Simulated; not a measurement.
# Effective band structure of Ba2CaMoO6, part 2 of 4

Aim: the bands of Ba2CaMoO6 unfolded onto the small cell's zone, to see what the superstructure does to them.

DFT, r2SCAN, plane-wave PAW, default files, scalar-relativistic (the session's first sound run).

So far: Set-up; Unfolding onto the small cell.

## (2) Unfolding onto the small cell (continued)

Peaks of A(k,E) at the labelled points: for each region the eleven nearest the zero at most, each over 6 % of that point's highest, and the highest may be left out; weight and spread sum the levels within three half widths or 0.3 eV, so near peaks share levels. Peaks of the spectral function, the first 40 of 41 rows:

```
point  weight on  E (eV)  A (1/eV)  weight near the peak  rms spread of levels (eV)
    Γ      total   -4.36     8.018                 1.249                          0
    Γ      total   -3.66     3.503                 1.607                      0.082
    Γ      total   -3.48      7.41                 1.607                      0.082
    Γ      total   -1.84     32.02                 5.073                          0
    Γ      total    -1.1     35.17                 5.477                          0
    Γ      total   -0.34     31.05                 4.836                          0
    Γ      total       0     4.186                  0.54                          0
    Γ      total    2.92     20.83                 3.308                          0
    Γ      total    5.16     25.33                 3.981                          0
    Γ      total    6.84     12.38                 2.104                      0.018
    X      total   -4.36     5.899                 0.919                       0.01
    X      total   -3.72     10.77                 1.681                          0
    X      total   -3.24      5.95                 0.902                          0
    X      total   -2.18     21.97                  5.11                      0.113
    X      total   -1.94     12.66                 6.966                      0.205
    X      total   -1.68      12.4                 3.617                      0.127
    X      total   -0.98     17.73                 3.516                      0.032
    X      total   -0.56     19.09                 2.987                          0
    X      total   -0.04     1.378                 0.177                          0
    X      total    2.54     6.956                 1.087                          0
    X      total    3.64     13.22                  2.08                          0
    M      total   -4.68      6.44                 0.941                          0
    M      total   -4.36     18.61                 3.081                       0.01
    M      total   -3.72     14.85                 2.319                          0
    M      total   -3.24     7.206                 1.098                          0
    M      total   -2.18     4.348                  0.89                      0.105
    M      total   -1.04     34.26                 6.484                       0.03
    M      total   -0.56     6.961                 1.013                          0
    M      total   -0.04     11.45                 1.823                          0
    M      total    2.54     5.844                 0.913                          0
    M      total    3.64     12.21                  1.92                          0
    M      total    6.62     10.09                 1.655                      0.036
    R      total   -4.36     17.67                 2.751                          0
    R      total   -3.64     11.79                 6.393                      0.077
    R      total   -3.48     31.18                 6.393                      0.077
    R      total   -1.84     5.905                 0.927                          0
    R      total    -1.1     3.486                 0.523                          0
    R      total   -0.34     8.198                 1.164                          0
    R      total       0     34.86                  5.46                          0
    R      total    2.92     16.94                 2.692                          0
```

Edge weights, by row:

```
state (among the solved points)  E (eV)   k1   k2   k3  weight
                    valence top       0  0.5  0.5  0.5    0.91
                    valence top       0    0    0    0    0.09
              conduction bottom   2.545    0  0.5    0   0.544
              conduction bottom   2.545  0.5    0  0.5   0.456
```

The DOS has structure finer than the step of the table below, so its rows give means over 2 eV, whole bins alone (the curve runs from -27.6 to 7.01 eV). Peaks (eV: height): total -26.0: 24.9, -19.2: 30.5, -10.8: 33.3, -3.7: 18.8; O 2p -2.0: 14.9, -1.6: 14.3, -1.1: 13.6, -0.8: 17.0; Ba 5p -10.8: 31.9; Mo 4d -17.3: 1.15, -4.1: 4.71, -3.7: 7.00, 3.3: 7.16; O 2s -19.3: 5.01, -17.7: 5.16, -17.3: 6.98, -16.4: 15.0.

* holds the states left over by the projection beside any projected weight of its own, shared among the starred shells. Table of DOS by E, zero at the valence-band maximum; means over each step; 7 of 15 lines; values in states/eV/cell:

```
E (eV)  total    O 2p    Ba 5p    Mo 4d     O 2s   Ba 5d*    Ba 6p
   -26   2.00  0.0152   1.3e-4  0.00758  0.00194        0        0
   -24      0       0        0        0        0        0        0
   -22      0       0        0        0        0        0        0
   -20   3.00  0.0354  0.00717   0.0284    0.465        0        0
   -18   2.77  0.0205   0.0190    0.241     2.05        0        0
   -16   3.23  0.0188   0.0332   0.0511     2.65        0        0
   -14      0       0        0        0        0        0        0
   -12  0.893  0.0431    0.826   0.0134  0.00913   1.9e-4        0
   -10   5.11   0.116     4.87   0.0202   0.0790  0.00109        0
    -8      0       0        0        0        0        0        0
    -6      0       0        0        0        0        0        0
    -4   5.70    3.63        0     1.60    0.134   0.0358    0.106
    -2   6.89    6.35        0   0.0190   0.0348    0.121   0.0658
     0   5.41    5.17        0   0.0140  0.00505   0.0696   0.0310
     2  0.555   0.147        0    0.314   4.6e-4   0.0282   5.4e-4
     4   2.44   0.811        0     1.39  0.00214   0.0989  0.00167
     6   1.91  0.0724        0    0.136   0.0511    0.746  0.00237
```

Sums over each group's atoms; a table of it gives point samples, which can step over narrow peaks. DOS of the group against E, zero at the valence-band maximum; 7 of 11 lines; values in states/eV:

```
E (eV)  O5: O 2p  Ba1: Ba 5p  Mo3: Mo 4d  O5: O 2s  Ba1: Ba 6p  Ba1: Ba 6s  Ca4: Ca 4s
   -26    0.0870      7.6e-4      0.0484    0.0105           0       0.166       0.100
   -24         0           0           0         0           0           0           0
   -22         0           0           0         0           0           0           0
   -20         0           0           0         0           0           0           0
   -18    1.0e-4      2.8e-4      1.6e-4   0.00944           0      3.7e-5      4.4e-4
   -16         0           0           0         0           0           0           0
   -14         0           0           0         0           0           0           0
   -12         0           0           0         0           0           0           0
   -10         0           0           0         0           0           0           0
    -8         0           0           0         0           0           0           0
    -6         0           0           0         0           0           0           0
    -4      4.91           0        2.56     0.176       0.105       0.158      0.0125
    -2      11.9           0      0.0130    0.0646       0.159       0.135     0.00850
     0      2.37           0     0.00130    4.6e-4     0.00312      3.9e-4      7.7e-6
     2         0           0           0         0           0           0           0
     4         0           0           0         0           0           0           0
     6    0.0277           0      0.0424   0.00941      6.4e-5      0.0162     0.00503
```

This run's widths, added to any smearing of the DOS itself: Gaussian 0.1 eV, Lorentzian 0.2 eV. Table of intensity by binding energy, zero at the valence-band maximum; values in % of the maximum within 13 eV:

```
binding energy (eV)  21.2 eV  40.8 eV  1486.7 eV  5950 eV  8047.8 eV
                  0     27.6     27.8      0.886    0.129     0.0962
                  2     80.0     79.8       2.93    0.568      0.460
                  4     80.5     63.5       9.74     1.93       1.41
                  6     1.17     1.04      0.209    0.108      0.102
                  8    0.353    0.444      0.282    0.245      0.242
                 10        -     1.61       2.84     2.81       2.81
                 12        -    0.899       1.51     1.46       1.46
                 14        -    0.284      0.381    0.257      0.247
                 16        -     2.34       3.69     1.38       1.18
                 18        -     2.09       3.11     1.17       1.02
                 20        -    0.758       1.51    0.450      0.367
                 22        -    0.114      0.204    0.114      0.114
                 24        -   0.0668      0.225    0.246      0.276
                 26        -     2.84       47.2     66.3       76.5
```

Maxima picked by a test of local sharpness, so broad peaks and shoulders can be missing; peaks within 0.45 eV of a curve's cut are left out. Valence peaks, by row:

```
photon energy (eV)  binding energy (eV)  height (% of the maximum within 13 eV)  main shell  its share (%)
              21.2                4.165                                    96.7        O 2p          53.76
              21.2                3.665                                   98.46       Mo 4d          51.43
              21.2                3.065                                   35.78        O 2p           88.8
              21.2                1.965                                   83.09        O 2p          96.43
              21.2                1.515                                   73.05        O 2p          95.72
              21.2                1.115                                   87.58        O 2p          97.03
              21.2               0.7647                                     100        O 2p          96.98
              40.8                19.26                                   27.87       Ca 3p          71.17
              40.8                17.16                                   19.64        O 2s          59.07
              40.8                16.41                                   20.17        O 2s          82.83
              40.8                10.81                                   51.76       Ba 5p          88.72
              40.8                4.165                                   77.68        O 2p          67.94
              40.8                3.665                                   75.69        O 2p          63.43
              40.8                3.065                                   34.69        O 2p          92.98
              40.8                1.965                                   82.92        O 2p          98.09
              40.8                1.515                                   72.57        O 2p          97.83
              40.8                1.115                                   87.65        O 2p          98.43
              40.8               0.7647                                     100        O 2p          98.46
              1487                26.01                                   51.98       Ba 5s          99.16
              1487                19.26                                    59.9       Ca 3p          84.65
              1487                17.16                                   24.27        O 2s          77.24
              1487                16.41                                    32.9        O 2s          82.08
              1487                10.81                                     100       Ba 5p          98.45
              1487                4.165                                   11.82       Mo 4d          74.15
              1487                3.665                                   11.85       Mo 4d          85.89
              5950                26.01                                   72.99       Ba 5s           99.6
              5950                19.26                                   15.86       Ca 3p          77.18
              5950                17.16                                    8.41        O 2s          82.32
              5950                16.41                                   11.96        O 2s          83.35
              5950                10.81                                     100       Ba 5p          99.48
              8048                26.01                                   84.19       Ba 5s          99.64
              8048                19.26                                   12.31       Ca 3p          74.32
              8048                17.16                                   7.069        O 2s          83.09
              8048                16.41                                   10.15        O 2s           83.3
              8048                10.81                                     100       Ba 5p          99.56
```

The intensity has structure finer than the step of the table below, so its rows give means over 1 eV, whole bins alone (the curve runs from -27.6 to 1.41 eV). Peaks (eV: height): Mo L-beta2 -17.2: 19.6, -4.0: 99.8; O K -4.1: 48.5, -0.8: 99.7.

Shapes are the site's partial DOS without matrix elements, which overweights lines from ligand s bands. The intensity by emission energy less the core level's binding energy, zero at the valence-band maximum; means over each step; values in % of the unpolarised maximum:

```
emission energy less the core level's binding energy (eV)  Mo L-beta2     O K
                                                      -27       0.637  0.0286
                                                      -26       0.913   0.249
                                                      -25       0.781  0.0272
                                                      -24       0.752  0.0174
                                                      -23       0.900  0.0184
                                                      -22        1.22  0.0210
                                                      -21        1.90  0.0270
                                                      -20        3.60   0.136
                                                      -19        6.57   0.524
                                                      -18        13.1   0.199
                                                      -17        18.0   0.406
                                                      -16        9.28   0.199
                                                      -15        4.20  0.0527
                                                      -14        2.74  0.0589
                                                      -13        2.49  0.0777
                                                      -12        3.13   0.209
                                                      -11        4.33    2.45
                                                      -10        4.01   0.409
                                                       -9        4.24   0.176
                                                       -8        5.89   0.228
                                                       -7        9.82   0.354
                                                       -6        20.4   0.710
                                                       -5        53.3    7.38
                                                       -4        94.1    42.3
                                                       -3        58.9    26.8
                                                       -2        23.2    59.8
                                                       -1        11.6    90.9
                                                        0        6.71    40.8
```

Sums over each group's atoms; left-over states aren't shared out by site. Site centres, by row:

```
group  element  shell  occupied states  centre of occupied part (eV)  centre up to the window's top (eV)
  Ba1       Ba     5s             3.81                        -26.03                              -26.03
  Ba1       Ba     6s           0.6355                        -10.74                              -6.178
  Ba1       Ba     5p            11.51                        -10.91                              -10.91
  Ba1       Ba     6p           0.4047                        -2.584                               -2.37
  Mo3       Mo     5s           0.4758                        -14.99                              -11.54
  Mo3       Mo     4d            3.981                        -6.273                              -1.513
  Ca4       Ca     4s           0.3822                        -12.48                              -5.615
  Ca4       Ca     3p            5.876                         -18.8                               -18.8
  Ca4       Ca     4p           0.1061                         -2.65                              -2.522
   O5        O     2s            10.86                        -16.58                              -16.29
   O5        O     2p             30.8                        -2.037                              -1.678
```

Window up to 7.0 eV. Shell moments, by row:

```
element  shell  occupied states an atom  centre of occupied part (eV)  rms width of occupied part (eV)  centre up to the window's top (eV)  rms width up to the window's top (eV)
     Ba     5s                    1.905                        -26.03                          0.03016                              -26.03                                0.03016
     Ba     6s                   0.3178                        -10.74                            8.583                              -6.178                                  10.08
     Ba     5p                    5.754                        -10.91                           0.6636                              -10.91                                 0.6636
     Ba     6p                   0.2024                        -2.584                            1.274                               -2.37                                  1.825
     Mo     5s                   0.4758                        -14.99                            6.885                              -11.54                                  10.17
     Mo    5p*                   0.4466                         -5.22                            6.401                               2.835                                  6.367
     Mo     4d                    3.981                        -6.273                            5.148                              -1.513                                   6.19
     Ca     4s                   0.3822                        -12.48                            8.334                              -5.615                                  11.42
     Ca     3p                    5.876                         -18.8                           0.9646                               -18.8                                 0.9646
     Ca     4p                   0.1061                         -2.65                            2.016                              -2.522                                  2.249
      O     2s                     1.81                        -16.58                            2.625                              -16.29                                   3.68
      O     2p                    5.133                        -2.037                            2.091                              -1.678                                  2.458
     Ba    5d*                   0.2273                        -1.779                            1.339                               4.816                                  3.293
     Ca    3d*                   0.2273                        -1.779                            1.339                               4.816                                  3.293
```

The spectra weight each projected shell by its atomic cross section (Dirac–Hartree–Slater) and angular factor, for unpolarised light with the analyser at 54.7° from the beam. Broadening, on top of any smearing of the DOS itself: a Gaussian of 0.1 eV and a Lorentzian of 0.2 eV plus 0 times the binding energy (full widths), Fermi edge at 300 K. Curves are cut 10 eV under the photon energy, above any shell that the free atom's threshold puts out of reach, or at the lower edge of the window: 9.8 eV at 21.2 eV, 27.6 eV at 40.8 eV, 27.6 eV at 1486.7 eV, 27.6 eV at 5950 eV and 27.6 eV at 8047.8 eV. A star in tables and legends marks shells that hold the states left over by the projection (1.3 % of the filled ones), a stand-in for orbitals that the files don't project on. Dipole terms alone, which is rough above 3 keV; no background, satellites or final-state effects.

Share of each shell in the spectrum's area (%), by photon energy:

```
shell  21.2 eV  40.8 eV  1486.7 eV  5950 eV  8047.8 eV
Ba 5s      0.0      0.2       12.3     25.3       29.3
Ba 5p      0.0      7.5       35.8     52.8       52.9
Mo 4d     16.2      9.2        7.6      2.0        1.3
Ca 3p      0.0      2.7       15.4      5.4        4.0
 O 2s      0.0      6.5       23.2     12.5       10.6
 O 2p     81.9     72.9        4.4      0.6        0.4
```

Cross sections used, in Mb an electron:

```
shell  21.2 eV  40.8 eV  1486.7 eV  5950 eV  8047.8 eV
Ba 5s        -    0.039     0.0014   1.1e-4     5.8e-5
Ba 5p        -     0.44     0.0014   7.3e-5     3.4e-5
Mo 4d      5.0      1.6     8.4e-4   8.0e-6     2.5e-6
Ca 3p        -     0.31     0.0011   1.5e-5     5.2e-6
 O 2s        -     0.40     9.4e-4   1.8e-5     7.3e-6
 O 2p      2.7      1.6     6.3e-5   3.1e-7     9.4e-8
```

Measured cost: 33 s on 4 threads of Intel Xeon Platinum 8488C (Sapphire Rapids), shared host (SCF, states at listed k-points, bands and DOS, r2SCAN, spin-polarised, Ba2CaMoO6, 10 atoms, k-mesh 6×6×6, cutoff 500 eV, dense mesh 8×8×8).

[end of part 2 of 4]

[Logs are printed without paths, hosts, clocks, repeated set-up lines and the standing remarks that a program may print on its own settings, such as how far it seeks lower states.]

[Hosts, paths, dates, database ids (printed as entryN), source tags and the programs' standing remarks are cut or masked in the printed files.]

[Maps of the electrostatic potential energy from the program leave out the sawtooth potential of an applied field or a dipole correction, so their vacuum need not be flat; work functions include it.]
